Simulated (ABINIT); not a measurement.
# SnS2 (Berndtite-2T): one start, several treatments of the self-energy, part 2 of 2

Aim: compare treatments of exchange, screening and correlation for the gap of SnS2 (Berndtite-2T).

ABINIT 10.8.3; PBE and many-body steps on it, plane waves. Known limits of the many-body steps: not at the basis limit; exchange with frozen shells missing; no spin-orbit coupling; coarse k mesh.

So far. Step 5 (G0W0, Hybertsen-Louie plasmon pole): Against G0W0 in ABINIT (3×3×4 mesh, 213 bands, screening to 190.5 eV, Godby-Needs plasmon pole), the gap moves by −0.054 eV. Step 6 (G0W0, von der Linden-Horsch plasmon pole): Against G0W0 in ABINIT (3×3×4 mesh, 213 bands, screening to 190.5 eV, Godby-Needs plasmon pole), the gap moves by +0.070 eV.

The database entry behind the starting cell differs from later determinations by our own check (c about 0.5 % short), so it need not match the best structure at ambient conditions.

## (7) G0W0, Engel-Farid plasmon pole

Level of this step: G0W0 on PBE, plane waves, norm-conserving pseudopotentials (ABINIT).

File run.abi:

```
acell 3*1.0 Angstrom
rprim 
  3.639000000016 -0.000000000004 0.000000000000
  -1.819500000005 3.151466444388 0.000000000000
  0.000000000000 0.000000000000 5.868000000000
ntypat 2
znucl 50 16
natom 3
typat 1 2 2
xred 
  0.000000000000 0.000000000000 0.000000000000
  0.333333333333 0.666666666667 0.250000000000
  0.666666666667 0.333333333333 0.750000000000
pp_dirpath "pseudos"
pseudos "Sn.upf, S.upf"
ecut 32
ngkpt 3 3 4
nshiftk 1
shiftk 0 0 0
kptopt 1
chksymbreak 0
istwfk *1
occopt 1
irdwfk 1
optdriver 4
nband 213
gwcalctyp 0
ecutsigx 32
symsigma 1
nkptgw 2
kptgw 
  0.0000000000 0.0000000000 0.0000000000
  -0.3333333333 0.0000000000 0.2500000000
bdgw 
  11 15
  12 15
ecuteps 7
irdscr 1
ppmodel 4
indata_prefix "in"
outdata_prefix "out"
tmpdata_prefix "tmp"
```

Launch:

```console
> OMP_NUM_THREADS=1 mpirun -n 8 abinit run.abi > log
```

The program printed:

```text
.Version 10.8.3 of ABINIT. v10.8.2 released Aug 2026.

 Symmetries : space group P-3 m 1 (#164); Bravais hP (primitive hexag.)
[... echo of the input left out ...]
== DATASET  1 ==================================================================
-   mpi_nproc: 8, omp_nthreads: 1 (-1 if OMP is not activated)

--- !DatasetInfo
iteration_state: {dtset: 1, }
dimensions: {natom: 3, nkpt: 10, mband: 213, nsppol: 1, nspinor: 1, nspden: 1, mpw: 3959, }
cutoff_energies: {ecut:  32.0, pawecutdg:  -1.0, }
[...]
Band     E0 <VxcDFT>   SigX SigC(E0)      Z dSigC/dE  Sig(E)    E-E0       E
[...]
14   5.492 -12.269  -8.680  -3.517   0.806  -0.240 -12.211   0.058   5.550
       15   8.679 -10.888  -6.464  -4.315   0.813  -0.230 -10.800   0.089   8.768

== END DATASET(S) ==============================================================
================================================================================

 -outvars: echo values of variables after computation  --------
           etotal      0.0000000000E+00
            nband         213
             nkpt          10
          spgroup         164
 [... the other variables as echoed above ...]

 Calculation completed.
```

Elapsed: 12 s, on 8 MPI ranks of Intel Xeon 6975P-C (Granite Rapids), shared host; peak memory 2.1 GiB; 93 s of CPU time.

This step gave:

- G0W0 gap on the points computed: 2.602 eV
- starting gap on the mesh: 1.719 eV
- k of the valence top: 0, 0, 0
- k of the conduction bottom: -0.3333, 0, 0.25
- least direct G0W0 gap on the computed points: 2.774 eV

Against G0W0 in ABINIT (3×3×4 mesh, 213 bands, screening to 190.5 eV, Godby-Needs plasmon pole), the gap moves by +0.014 eV.

## (8) One-shot SEX

This step: one-shot SEX on PBE, plane waves, norm-conserving pseudopotentials.

Changes to run.abi since step 7:

```diff
@@ -26,3 +26,3 @@
 nband 213
-gwcalctyp 0
+gwcalctyp 6
 ecutsigx 32
@@ -38,3 +38,2 @@
 irdscr 1
-ppmodel 4
 indata_prefix "in"
```

The program printed:

```text
.Version 10.8.3 of ABINIT. v10.8.2 released Aug 2026.

 Symmetries : space group P-3 m 1 (#164); Bravais hP (primitive hexag.)
[... echo of the input left out ...]
== DATASET  1 ==================================================================
-   mpi_nproc: 8, omp_nthreads: 1 (-1 if OMP is not activated)

--- !DatasetInfo
iteration_state: {dtset: 1, }
dimensions: {natom: 3, nkpt: 10, mband: 213, nsppol: 1, nspinor: 1, nspden: 1, mpw: 3959, }
cutoff_energies: {ecut:  32.0, pawecutdg:  -1.0, }
[...]
Band     E0 <VxcDFT>   SigX SigC(E0)      Z dSigC/dE  Sig(E)    E-E0       E
[...]
14   5.492 -12.269  -8.680   4.884   1.000   0.000  -3.797   8.473  13.964
       15   8.679 -10.888  -6.464   3.572   1.000   0.000  -2.892   7.997  16.675

== END DATASET(S) ==============================================================
================================================================================

 -outvars: echo values of variables after computation  --------
           etotal      0.0000000000E+00
            nband         213
             nkpt          10
          spgroup         164
 [... the other variables as echoed above ...]

 Calculation completed.
```

Wall time 2.5 s (8 MPI ranks); peak memory 0.19 GiB; 17 s of CPU time.

This step gave:

```yaml
quasiparticle_gap_on_the_points_computed: 1.847 eV
starting_gap_on_the_mesh: 1.719 eV
k_of_the_valence_top: 0, 0, 0
k_of_the_conduction_bottom: -0.3333, 0, 0.25
least_direct_quasiparticle_gap_on_the_computed_points: 2.294 eV
```

Against G0W0 in ABINIT (3×3×4 mesh, 213 bands, screening to 190.5 eV, Godby-Needs plasmon pole), the gap moves by −0.741 eV.

## (9) One-shot COHSEX

This step: one-shot COHSEX on PBE, plane waves, norm-conserving pseudopotentials.

Changes to run.abi since step 8:

```diff
@@ -26,3 +26,3 @@
 nband 213
-gwcalctyp 6
+gwcalctyp 7
 ecutsigx 32
```

The program printed:

```text
.Version 10.8.3 of ABINIT. v10.8.2 released Aug 2026.

 Symmetries : space group P-3 m 1 (#164); Bravais hP (primitive hexag.)
[... echo of the input left out ...]
== DATASET  1 ==================================================================
-   mpi_nproc: 8, omp_nthreads: 1 (-1 if OMP is not activated)

--- !DatasetInfo
iteration_state: {dtset: 1, }
dimensions: {natom: 3, nkpt: 10, mband: 213, nsppol: 1, nspinor: 1, nspden: 1, mpw: 3959, }
cutoff_energies: {ecut:  32.0, pawecutdg:  -1.0, }
[...]
Band     E0 <VxcDFT>   SigX SigC(E0)      Z dSigC/dE  Sig(E)    E-E0       E
[...]
14   5.492 -12.269  -8.680  -5.287   1.000   0.000 -13.968  -1.698   3.793
       15   8.679 -10.888  -6.464  -5.878   1.000   0.000 -12.342  -1.454   7.225

== END DATASET(S) ==============================================================
================================================================================

 -outvars: echo values of variables after computation  --------
           etotal      0.0000000000E+00
            nband         213
             nkpt          10
          spgroup         164
 [... the other variables as echoed above ...]

 Calculation completed.
```

Run time: 2.5 s. Hardware: 8 MPI ranks; peak memory 0.19 GiB; 18 s of CPU time.

Numbers from this step:

```
quasiparticle gap on the points computed              : 3.17 eV
starting gap on the mesh                              : 1.719 eV
k of the valence top                                  : 0, 0, 0
k of the conduction bottom                            : -0.3333, 0, 0.25
least direct quasiparticle gap on the computed points : 3.308 eV
```

Against G0W0 in ABINIT (3×3×4 mesh, 213 bands, screening to 190.5 eV, Godby-Needs plasmon pole), the gap moves by +0.582 eV.

## (10) One-shot Hartree-Fock

This step: one-shot Hartree-Fock on PBE, plane waves, norm-conserving pseudopotentials.

Changes to run.abi since step 9:

```diff
@@ -25,4 +25,4 @@
 optdriver 4
-nband 213
-gwcalctyp 7
+nband 17
+gwcalctyp 5
 ecutsigx 32
@@ -36,4 +36,4 @@
   12 15
-ecuteps 7
-irdscr 1
+ixc_sigma 40
+fftgw 31
 indata_prefix "in"
```

The program printed:

```text
.Version 10.8.3 of ABINIT. v10.8.2 released Aug 2026.

 Symmetries : space group P-3 m 1 (#164); Bravais hP (primitive hexag.)
[... echo of the input left out ...]
== DATASET  1 ==================================================================
-   mpi_nproc: 8, omp_nthreads: 1 (-1 if OMP is not activated)

--- !DatasetInfo
iteration_state: {dtset: 1, }
dimensions: {natom: 3, nkpt: 10, mband: 17, nsppol: 1, nspinor: 1, nspden: 1, mpw: 3959, }
cutoff_energies: {ecut:  32.0, pawecutdg:  -1.0, }
[...]
Band     E0 <VxcDFT>   SigX SigC(E0)      Z dSigC/dE  Sig(E)    E-E0       E
[...]
14   5.492 -12.269  -8.680   0.000   1.000   0.000  -8.680   3.589   9.080
       15   8.679 -10.888  -6.464   0.000   1.000   0.000  -6.464   4.424  13.103

== END DATASET(S) ==============================================================
================================================================================

 -outvars: echo values of variables after computation  --------
           etotal      0.0000000000E+00
            nband          17
             nkpt          10
          spgroup         164
 [... the other variables as echoed above ...]

 Calculation completed.
```

Run time: 2.4 s. Hardware: 8 MPI ranks; peak memory 0.12 GiB; 17 s of CPU time.

This step gave:

```yaml
quasiparticle_gap_on_the_points_computed: 7.497 eV
starting_gap_on_the_mesh: 1.719 eV
k_of_the_valence_top: 0, 0, 0
k_of_the_conduction_bottom: -0.3333, 0, 0.25
least_direct_quasiparticle_gap_on_the_computed_points: 7.897 eV
```

Against G0W0 in ABINIT (3×3×4 mesh, 213 bands, screening to 190.5 eV, Godby-Needs plasmon pole), the gap moves by +4.909 eV.

## (11) Screening, 3×3×4 mesh, 213 bands, screening to 190.5 eV

This step: RPA screening on PBE, plane waves, norm-conserving pseudopotentials.

Changes to run.abi since step 10:

```diff
@@ -24,16 +24,11 @@
 irdwfk 1
-optdriver 4
-nband 17
-gwcalctyp 5
-ecutsigx 32
-symsigma 1
-nkptgw 2
-kptgw 
-  0.0000000000 0.0000000000 0.0000000000
-  -0.3333333333 0.0000000000 0.2500000000
-bdgw 
-  11 15
-  12 15
-ixc_sigma 40
-fftgw 31
+optdriver 3
+nband 213
+ecuteps 7
+inclvkb 2
+awtr 1
+symchi 1
+gwcalctyp 1
+nfreqre 0
+nfreqim 16
 indata_prefix "in"
```

The program printed:

```text
.Version 10.8.3 of ABINIT. v10.8.2 released Aug 2026.

 Symmetries : space group P-3 m 1 (#164); Bravais hP (primitive hexag.)
[... echo of the input left out ...]
== DATASET  1 ==================================================================
-   mpi_nproc: 8, omp_nthreads: 1 (-1 if OMP is not activated)

--- !DatasetInfo
iteration_state: {dtset: 1, }
dimensions: {natom: 3, nkpt: 10, mband: 213, nsppol: 1, nspinor: 1, nspden: 1, mpw: 3959, }
cutoff_energies: {ecut:  32.0, pawecutdg:  -1.0, }
electrons: {nelect:   2.60000000E+01, charge:   0.00000000E+00, occopt:   1.00000000E+00, tsmear:   1.00000000E-02, }

 SCREENING: Calculation of the susceptibility and dielectric matrices

 Based on a program developped by R.W. Godby, V. Olevano, G. Onida, and L. Reining.
 Incorporated in ABINIT by V. Olevano, G.-M. Rignanese, and M. Torrent.
.Using double precision arithmetic ; gwpc =  8

[... cell and pseudopotentials left out ...]
--------------------------------------------------------------------------------

 ==== K-mesh for the wavefunctions ====
 Number of points in the irreducible wedge :    10
[... list of points left out ...]
 Together with 12 symmetry operations and time-reversal symmetry
 yields    36 points in the full Brillouin Zone.

 ==== Q-mesh for the screening function ====
 Number of points in the irreducible wedge :    10
[... list of points left out ...]
 Together with 12 symmetry operations and time-reversal symmetry
 yields    36 points in the full Brillouin Zone.

 setmesh: FFT mesh size selected  =    24x   24x   45
          total number of points  =        25920

 vcoul_init : cutoff-mode = AUXILIARY_FUNCTION
 q-points for optical limit:   1
     1)      0.000010    0.000020    0.000030

- screening: taking advantage of time-reversal symmetry
- Maximum band index for partially occupied states nbvw = 13
- Remaining bands to be divided among processors   nbcw = 200
- Number of bands treated by each node ~25

 Number of electrons calculated from density =   26.0000; Expected =   26.0000
 average of density, n =  0.057252
 r_s =    1.6096
 omega_plasma =   23.0808 [eV]

 calculating chi0 at frequencies [eV] :
  1    0.000000E+00    0.000000E+00
  2    0.000000E+00    5.107465E+03
  3    0.000000E+00    9.547064E+02
[...]
16    0.000000E+00    7.755887E-01
 17    0.000000E+00    1.449759E-01

--------------------------------------------------------------------------------
  q-point number  1        q = ( 0.000000, 0.000000, 0.000000) [r.l.u.]
--------------------------------------------------------------------------------
[... chi0 elements left out ...]
  [... further frequencies ...]

 No. of calculated frequencies >  15, stop printing
 For q-point:  0.000010 0.000020 0.000030
  dielectric constant =  10.8647
  dielectric constant without local fields =  12.6455

  Average fulfillment of the sum rule on Im[epsilon] for q-point    1 :    101.92  [%]
[... wings left out ...]
  q-point number  2        q = ( 0.333333, 0.000000, 0.000000) [r.l.u.]
--------------------------------------------------------------------------------
[... chi0 elements left out ...]
  [... further frequencies ...]

 No. of calculated frequencies >  15, stop printing
  Average fulfillment of the sum rule on Im[epsilon] for q-point    2 :    109.10  [%]

 [... 8 further q-points ...]
```

The job ended after 3.3 min (8 MPI ranks; peak memory 2.4 GiB; 26 min of CPU time).

This step gave:

| Quantity | Value |
| --- | --- |
| ε∞ with local fields, on this mesh, along the program's q direction | 10.86 |
| the same without local fields | 12.65 |
| plasma frequency | 23.08 eV |
| plane waves in the screening matrix | 391 |

## (12) G0W0, analytic continuation

This step: G0W0 on PBE, plane waves, norm-conserving pseudopotentials.

Changes to run.abi since step 11:

```diff
@@ -24,11 +24,18 @@
 irdwfk 1
-optdriver 3
+optdriver 4
 nband 213
+gwcalctyp 1
+ecutsigx 32
+symsigma 1
+nkptgw 2
+kptgw 
+  0.0000000000 0.0000000000 0.0000000000
+  -0.3333333333 0.0000000000 0.2500000000
+bdgw 
+  11 15
+  12 15
 ecuteps 7
-inclvkb 2
-awtr 1
-symchi 1
-gwcalctyp 1
-nfreqre 0
-nfreqim 16
+irdscr 1
+nomegasi 12
+omegasimax 25 eV
 indata_prefix "in"
```

The program printed:

```text
.Version 10.8.3 of ABINIT. v10.8.2 released Aug 2026.

 Symmetries : space group P-3 m 1 (#164); Bravais hP (primitive hexag.)
[... echo of the input left out ...]
== DATASET  1 ==================================================================
-   mpi_nproc: 8, omp_nthreads: 1 (-1 if OMP is not activated)

--- !DatasetInfo
iteration_state: {dtset: 1, }
dimensions: {natom: 3, nkpt: 10, mband: 213, nsppol: 1, nspinor: 1, nspden: 1, mpw: 3959, }
cutoff_energies: {ecut:  32.0, pawecutdg:  -1.0, }
[...]
Band     E0 <VxcDFT>   SigX SigC(E0)      Z dSigC/dE  Sig(E)    E-E0       E
[...]
15   4.047 -10.888  -6.464  -4.109   0.794  -0.259 -10.639   0.249   4.296
       15   0.000   0.000   0.000  -0.043  -0.017  -0.027  -0.040  -0.040  -0.040

== END DATASET(S) ==============================================================
================================================================================

 -outvars: echo values of variables after computation  --------
           etotal      0.0000000000E+00
            nband         213
             nkpt          10
          spgroup         164
 [... the other variables as echoed above ...]

 Calculation completed.
```

Elapsed: 19 s, on 8 MPI ranks; peak memory 2.7 GiB; 2.5 min of CPU time.

This step gave:

- G0W0 gap on the points computed: 2.474 eV
- starting gap on the mesh: 1.719 eV
- k of the valence top: 0, 0, 0
- k of the conduction bottom: -0.3333, 0, 0.25
- least direct G0W0 gap on the computed points: 2.621 eV

Against G0W0 in ABINIT (3×3×4 mesh, 213 bands, screening to 190.5 eV, Godby-Needs plasmon pole), the gap moves by −0.114 eV.

## (13) Side by side

Times are wall times on 8 MPI ranks of Intel Xeon 6975P-C (Granite Rapids), shared host, good to a factor of about two. A run's time includes the screening step that it read.

| run | mesh | bands | screening cutoff (eV) | DFT gap (eV) | gap on the mesh (eV) | direct (eV) | ε∞ used | time |
| --- | --- | --- | --- | --- | --- | --- | --- | --- |
| G0W0, Godby-Needs plasmon pole | 3×3×4 | 213 | 190.5 | 1.719 | 2.588 | 2.803 | 10.86 | 62 s |
| G0W0, Hybertsen-Louie plasmon pole | 3×3×4 | 213 | 190.5 | 1.719 | 2.534 | 2.786 | 10.86 | 63 s |
| G0W0, von der Linden-Horsch plasmon pole | 3×3×4 | 213 | 190.5 | 1.719 | 2.658 | 2.866 | 10.86 | 53 s |
| G0W0, Engel-Farid plasmon pole | 3×3×4 | 213 | 190.5 | 1.719 | 2.602 | 2.774 | 10.86 | 53 s |
| one-shot SEX | 3×3×4 | 213 | 190.5 | 1.719 | 1.847 | 2.294 | 10.86 | 43 s |
| one-shot COHSEX | 3×3×4 | 213 | 190.5 | 1.719 | 3.170 | 3.308 | 10.86 | 43 s |
| one-shot Hartree-Fock | 3×3×4 | - | - | 1.719 | 7.497 | 7.897 | - | 2.4 s |
| G0W0, analytic continuation | 3×3×4 | 213 | 190.5 | 1.719 | 2.474 | 2.621 | 10.86 | 3.6 min |

## (14) Results

```
G0W0, Godby-Needs plasmon pole           : 2.588 eV
G0W0, Hybertsen-Louie plasmon pole       : 2.534 eV
G0W0, von der Linden-Horsch plasmon pole : 2.658 eV
G0W0, Engel-Farid plasmon pole           : 2.602 eV
one-shot SEX                             : 1.847 eV
one-shot COHSEX                          : 3.170 eV
one-shot Hartree-Fock                    : 7.497 eV
G0W0, analytic continuation              : 2.474 eV
known limits                             : not at the basis limit; exchange with frozen shells missing; no spin-orbit coupling; coarse k mesh
```

G0W0, Hybertsen-Louie plasmon pole: −0.054 eV against G0W0, Godby-Needs plasmon pole. G0W0, von der Linden-Horsch plasmon pole: +0.070 eV against G0W0, Godby-Needs plasmon pole. G0W0, Engel-Farid plasmon pole: +0.014 eV against G0W0, Godby-Needs plasmon pole. One-shot SEX: −0.741 eV against G0W0, Godby-Needs plasmon pole. One-shot COHSEX: +0.582 eV against G0W0, Godby-Needs plasmon pole. One-shot Hartree-Fock: +4.909 eV against G0W0, Godby-Needs plasmon pole. G0W0, analytic continuation: −0.114 eV against G0W0, Godby-Needs plasmon pole. Bare exchange alone opens the gap to 7.50 eV; against G0W0, correlation takes back 4.91 eV. Static COHSEX lies above G0W0: it lacks the factor Z and overstates the Coulomb hole of the filled states. Bands and cutoff are finite, so the gap is not at the basis limit. The miss can reach some tenths of an eV and take either sign; the mesh is an error of its own. In the G0W0 runs levels were corrected at 2 k points alone, so a gap called «on the mesh» is the least over those, and an edge elsewhere would be missed. The 3×3×4 mesh is coarse for this cell, which bears on the long-range parts of exchange and screening. The norm-conserving file of at least one element keeps a d shell over frozen s and p shells of the same row. Exchange with those shells is missing from the self-energy, an error of 0.3 to 0.9 eV in cases checked, whose sign depends on which edge lies on those atoms. The many-body steps are scalar-relativistic: spin-orbit coupling is not in them.

[Paths, hosts, dates, memory and timing lines, banners, echoed tables and standing remarks are left out of the program output.]

[Logs are printed without paths, hosts, clocks, repeated set-up lines and the standing remarks that a program may print on its own settings, such as how far it seeks lower states.]

[Runs of the session that timed out or met a known fault of the program may be left out.]

[Hosts, paths, dates, database ids (printed as entryN), source tags and the programs' standing remarks are cut or masked in the printed files.]

[G0W0 gaps are taken among the corrected bands and points alone; a level outside them can change the order at an edge.]

[Where the unnamed code stands beside ABINIT at settings called matched, ABINIT's density can come from a denser mesh and the files from another edition; pairs whose starting gaps differed by over 0.03 eV were left out, so agreement reads better than it is.]
